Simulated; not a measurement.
# CaO (Fm-3m): Bi_Ca, q = −1, part 2 of 2

Aim: the structure, spin and electronic states of Bi_Ca in CaO (Fm-3m) with charge −1. The model is a cell of 54 host atoms with 1 Ca taken out and 1 Bi put in.

Plane-wave PAW DFT, r2SCAN; relaxation and single points of a defect supercell at fixed charge in a uniform background.

So far: The starting structure; Relaxation, r2SCAN.

## 3. Levels and charges at this geometry

Level of this step: plane-wave PAW DFT, r2SCAN; single point of a charged defect supercell on the structure relaxed with r2SCAN; PAW set soft_1.

The relaxed structure is kept and the sampling changed to a 2×2×2 shifted mesh. This run also reports how far each state near the gap is spread.

The sampling is now a 2×2×2 shifted mesh.

Input file qm1.point/input.yaml:

```yaml
crystal:
  checkpoint: "../qm1.relax.run"
  host: checkpoint
total_charge: -1
basis:
  ecutwfc: 500
  xc_grid: 2
hamiltonian:
  xc: r2scan
  pseudopotentials: { kind: paw, paw: { folder: soft_1 } }
kpoints:
  mp_grid: { grid: [2, 2, 2], shift: [0.5, 0.5, 0.5] }
scf:
  occupations: { method: fermi_dirac, width: 0.01 }
  max_iter: 100
output:
  forces: true
  eigenvalues: true
  charged_corrections:
    epsilon: 3.85
    static_epsilon: 16.67
    defect_position: [0.666667, 0.666667, 0.333333]
  eigenstates: { localisation: true }
  populations: true
  band_densities: [{ bands: [v1, v1] }, { bands: [c1, c1] }]
  write_density: true
  write_potential: true
  volumetric_format: npy
checkpoint:
  read: "../qm1.relax.run"
  write: "../qm1.point.run"
  compress: false
  write_wavefunctions: false
  write_every: 100000
```

The run is started by

```
$ dft run input.yaml --threads 4 --pin off --max-ram 7536MiB --backend cpu --events-out ev --progress --plain --runs-dir out
```

Numbers of over 12 decimals in the logs are rounded to 6 here.

The log of the run:

```text
[...]
crystal.checkpoint: the structure is that of <dir>, a `relax` run, at its step 13: its result, under r2scan at a charge of -1 e; 54 atoms read, 0 with a starting moment; crystal.structure_sha256 for this input is
[...]
Crystal: 54 atoms, lattice volume = 744.345 Å³
Basis set: ecut = 500 eV, 18883 PW (Γ), exchange–correlation on 150×150×150 points (8 copies of the dense FFT grid, shifted against one another)
Bands: 273, of which v1, the nominal top of the filled ones, is band 219 counted from 1 (218 counted from 0)
Symmetry: 1 space group operations
[...]
k-points: 4 of 8 (time reversal used)
[...]
Stability of the state it starts from, as read at its close in the unpolarized treatment: not read negative (Ritz values of 1 − χ₀K, real part plus size of imaginary part, from 1.1 to 2.0, by its mixing steps under no symmetry)
[...]
SCF iter   6: F=-75213.805790 eV  HF=-75213.805790 eV  |F-HF|=6.90e-9  |Δ(HF+E_count)|=   2.25e-7  Δρ=2.47e-6  dr2=3.87e-8  dr2_τ=4.75e-9  ethr=2.28e-11  ⟨swp⟩=18.8  Hψ=9051  notcnv=0
SCF 1 converged in 6 iterations: F = -75213.805790 eV  dr2 = 3.87e-8
[...]
SCF converged after 6 iterations
Free energy (F): -75213.805790 eV
[...]
Internal energy: -75213.805790 eV  (E = F + TS)
E sigma→0 (E₀):  -75213.805790 eV
Fermi energy:    11.492320 eV
[...]
--- Forces (eV/Å), atoms counted from 1 ---
  atom   1  Ca    -0.00138647    -0.00000026    -0.02060073
  atom   2  O     -0.00924674    -0.00880043     0.01000474
  [... 25 atoms left out ...]
  atom  28  O     -0.00846332    -0.00771828    -0.00043856
  [... 3 atoms left out ...]
  atom  32  O     -0.01173431     0.00076874    -0.00903079
  atom  33  Ca     0.00255947    -0.00988216    -0.00983129
  atom  34  O      0.02138844    -0.00713475    -0.00678741
  [... 9 atoms left out ...]
  atom  44  O     -0.00009023    -0.00859712    -0.00689558
  atom  45  Ca    -0.00892519     0.00179588    -0.00991885
  atom  46  O     -0.00902338     0.02232491    -0.00722085
  [... 2 atoms left out ...]
  atom  49  Ca    -0.00895180    -0.00998416     0.00310926
  atom  50  O     -0.00827022    -0.00516686     0.01880285
  atom  51  Bi     0.02155280     0.01938058     0.01933416
  [... 3 atoms left out ...]
  max |Σ_I F_I| component: 2.01e-3 eV/Å
--- Charged-cell corrections in eV (Makov–Payne, q = -1.000 e, ε = 3.850 of the electrons, 16.670 with the ions) ---
[...]
E_corr1          = +0.595995  (monopole, q²α_M/2εL)
  F Makov-Payne    = n/a  (the rows are of the electrons' constant alone; dft place-levels tells what screens the charge)
[...]
--- Band table (eV) ---
[...]
[... further k-points left out ...]
--- Löwdin populations: 54 sites ---
  site symbol       q [e]
     0     Ca      8.3315
     1      O      7.3738
  [... 25 atoms left out ...]
    27      O      7.3367
  [... 3 atoms left out ...]
    31      O      7.3365
    32     Ca      8.3389
    33      O      7.2317
  [... 9 atoms left out ...]
    43      O      7.3365
    44     Ca      8.3389
    45      O      7.2317
  [... 2 atoms left out ...]
    48     Ca      8.3389
    49      O      7.2319
    50     Bi     14.7241
  [... 3 atoms left out ...]
  spilling = 0.018466 (of n_electrons = 438.000000)
--- Band densities, each state counted as filled ---
  window                                       electrons  max residual (eV)  cut levels
  bands: [v1, v1]                               2.000000             1.9e-9           0
  bands: [c1, c1]                               2.000000             8.4e-5           0
```

The job ended after 1.7 min (4 threads of Arm Neoverse V1, shared host; peak memory 4.8 GiB; 6.6 min of CPU time).

Reading the cycles: dr2 is the Hartree energy of the density residual (eV), the measure of convergence; HF is the Harris–Foulkes estimate of the energy, which meets the free energy F at convergence.

Under r2SCAN at a 2×2×2 shifted mesh the largest force component on this structure is 0.03 eV/Å.

States next to the filling edge at the first k-point, on the run's own zero (eigenstates.tsv). The participation number counts the atoms that a state is spread over, of 54; bands count from 0.

```tsv
spin	band	energy (eV)	occupation	participation	largest share on	share
both	213	7.335	2.00	17.0	O28	0.10
both	214	7.350	2.00	28.9	O26	0.05
both	215	7.560	2.00	23.3	O44	0.09
both	216	7.560	2.00	23.2	O28	0.11
both	217	7.855	2.00	9.7	O50	0.15
both	218	10.962	2.00	6.0	Bi51	0.37
both	219	12.084	0.00	10.4	Bi51	0.26
both	220	12.086	0.00	10.4	Bi51	0.26
both	221	12.390	0.00	43.1	Ca31	0.04
both	222	12.520	0.00	40.7	Bi51	0.05
both	223	12.520	0.00	40.7	Bi51	0.05
```

Under r2SCAN at the first k-point of a 2×2×2 shifted mesh, the highest filled state is spread over 6 of 54 atoms, and the lowest empty one, 1.12 eV above it, is spread over 10 of 54 atoms.

Valence electrons by atom (Löwdin), nearest atoms first, with the excess over far atoms of the same element, which can also hold differences between inequivalent host sites (the log counts sites from 0):

```tsv
atom	distance from the centre (Å)	electrons	excess
Bi51	0.52	14.724	-
O34	2.59	7.232	-0.139
O46	2.59	7.232	-0.139
O50	2.59	7.232	-0.139
O32	2.62	7.337	-0.035
O44	2.62	7.337	-0.035
O28	2.62	7.337	-0.034
Ca33	3.30	8.339	0.004
```

Smooth density of the highest filled band in the ac plane at fractional y = 0.667, through the centre, with atoms of Ca and Bi within 0.45 Å of it.

Ten steps, logarithmic in the rise over the least value, from '0' (0.00 Å⁻³) to '9' (0.15 Å⁻³), each cell a mean:
```
01100000000000000000000000000
00000000000000000000000000000
00000000000000000000000000000
00000000000000001211000000000
00000000000000002343100000000
00000000100000001466300000000
00000000111000001367510000000
00000000011000001455531000001
10000000000000000123443100001
00000000000000000245531000000
00000000000011101467765300000
00000000000011220368887641000
00000000000012344258999864101
10000000000013467515799986413
42210000000012468878889997634
56641000000002468999977887644
56753100000001247899852676533
43443100000000125789974234321
11011100000000012467876410000
00000000000000000235565421000
00000000000000000012333321000
00000000000000000000111111000
00000000000000000000000000000
11000000000000000000000000000
```
Columns run along a (10.2 Å), rows up along c (10.2 Å). Atoms in or near the plane, at fractional coordinates: Ca at (0.00, 0.00), Ca at (0.00, 0.34), Ca at (0.00, 0.67), Ca at (0.33, 0.00), Ca at (0.34, 0.33), Ca at (0.33, 0.67), Ca at (0.67, 0.01), Bi at (0.69, 0.35), Ca at (0.67, 0.67).

Smooth density of the lowest empty band in the ac plane at fractional y = 0.667, through the centre, with atoms of Ca and Bi within 0.45 Å of it.

Ten steps, logarithmic in the rise over the least value, from '0' (0.000 Å⁻³) to '9' (0.072 Å⁻³), each cell a mean:
```
54311112344431100112332111234
46520001133331100002332111112
24431000012221100001221111101
12332100001111100012221101110
11222210011111110023322111111
21222333122111122235543211122
32222245433211223446753222233
33211124444222333345653222233
33321111244444445565553211223
23211111133345566776433211112
12111110011024677877521111111
12211000000014678988641001111
22221111110013578998753100221
34432212221002478877655431244
67643223332101357779866765346
67753222333221235646997988765
55543211122232123331688999876
35411100012222111234679999876
32320000001111111123578998875
31121000000111111112346777765
31111111111111111211123456664
21111122322111111222000123554
32211123433211112222100000244
44321123444321111223331001244
```
Columns run along a (10.2 Å), rows up along c (10.2 Å). Atoms in or near the plane, at fractional coordinates: Ca at (0.00, 0.00), Ca at (0.00, 0.34), Ca at (0.00, 0.67), Ca at (0.33, 0.00), Ca at (0.34, 0.33), Ca at (0.33, 0.67), Ca at (0.67, 0.01), Bi at (0.69, 0.35), Ca at (0.67, 0.67).

Valence density in the ac plane at fractional y = 0.667, through the centre, with atoms of Ca and Bi within 0.45 Å of it. It is the smooth field of the valence electrons, not physical close to the nuclei.

Ten even steps from '0' (0.1 e/Å³) to '9' (7.2 e/Å³), each cell a mean:
```
86200000267510000025641000015
33200000012210000001210000001
00000000000000000000000000000
00000000000000000000000000000
00000000000000000000000000000
00000000110000000111000000011
41000002453000000255200000135
85100001687300000268720000037
76200000267410000026741000014
23100000012210000001220000000
00000000000000000000000000000
00000000000000000000000000000
00000000000000000011000000000
00000000110000000134310000011
41000001454100000148851000135
85100000488510000026983100037
76300000157620000002453100014
22100000012210000000111000000
00000000000000000000000000000
00000000000000000000000000000
00000000000000000000000000000
00000000110000000111000000011
31000001453000000256300000135
84100001587300000268720000037
```
Columns run along a (10.2 Å), rows up along c (10.2 Å). Atoms in or near the plane, at fractional coordinates: Ca at (0.00, 0.00), Ca at (0.00, 0.34), Ca at (0.00, 0.67), Ca at (0.33, 0.00), Ca at (0.34, 0.33), Ca at (0.33, 0.67), Ca at (0.67, 0.01), Bi at (0.69, 0.35), Ca at (0.67, 0.67).

From the caveats of place-levels on the r2SCAN run of this state at a 2×2×2 shifted mesh, each cut to its opening words:

- charge −1: its alignment with the host at atomic sites is doubtful: the cell is too small to show whether the defect's potential has decayed: take a larger one

## 4. Outcome

| Property | Result |
| --- | --- |
| charge | −1 |
| total moment | none, the run has no spin polarisation |
| energy gained in the first finished relaxation of this state as set up | 2.00 eV, from the randomly displaced start |
| largest displacement from the ideal sites | 0.51 Å |
| neighbours of Bi51 | O 2.37, O 2.37, O 2.37, O 2.94, O 2.95, O 2.95 Å |
| correction by place-levels, image charge and alignment (r2SCAN) | -0.11 eV |
| move of Bi51 off its site | 0.51 Å |
| highest filled state at the first k-point | spread over 6 of 54 atoms |
| lowest empty state at the first k-point | 1.12 eV above it, spread over 10 of 54 atoms |

**Reading.** At charge −1 the cell relaxes by 2.00 eV from its start (a figure that depends in part on that start) in its first finished relaxation; after the last one (r2SCAN) atoms stand up to 0.51 Å from the ideal sites; at the first k-point the highest filled state is spread over 6 of 54 atoms and the lowest empty one lies 1.12 eV above it. place-levels (r2SCAN) holds charge −1 at 0 μB, and puts (0/−1) at 4.07 eV above the valence top, with a gap of 4.20 eV. The energy fell by 1.997 eV from the randomly displaced start; against the sites as typed, Bi51 ends farthest off, by 0.51 Å, once the mean shift is taken out. Against a neutral run at the same places, place-levels reads the difference in charge as narrow (1.14 Å where it is widest against the cell, wide from 1.44 Å); the carrier so read can be that of either run. Limits: r2SCAN makes the gap too small and tends to spread out bound carriers; spin–orbit coupling, which can matter with heavy atoms, is left out.

[Logs are printed without paths, hosts, clocks, repeated set-up lines and the standing remarks that a program may print on its own settings, such as how far it seeks lower states.]

[Hosts, paths, dates, database ids (printed as entryN), source tags and the programs' standing remarks are cut or masked in the printed files.]

[A defect's name tells the site on which it was built; relaxed atoms can leave that site.]

[For some hosts the program warned that the k-mesh of the response run may be too coarse for force constants and the static dielectric constant; such warnings are not shown here.]
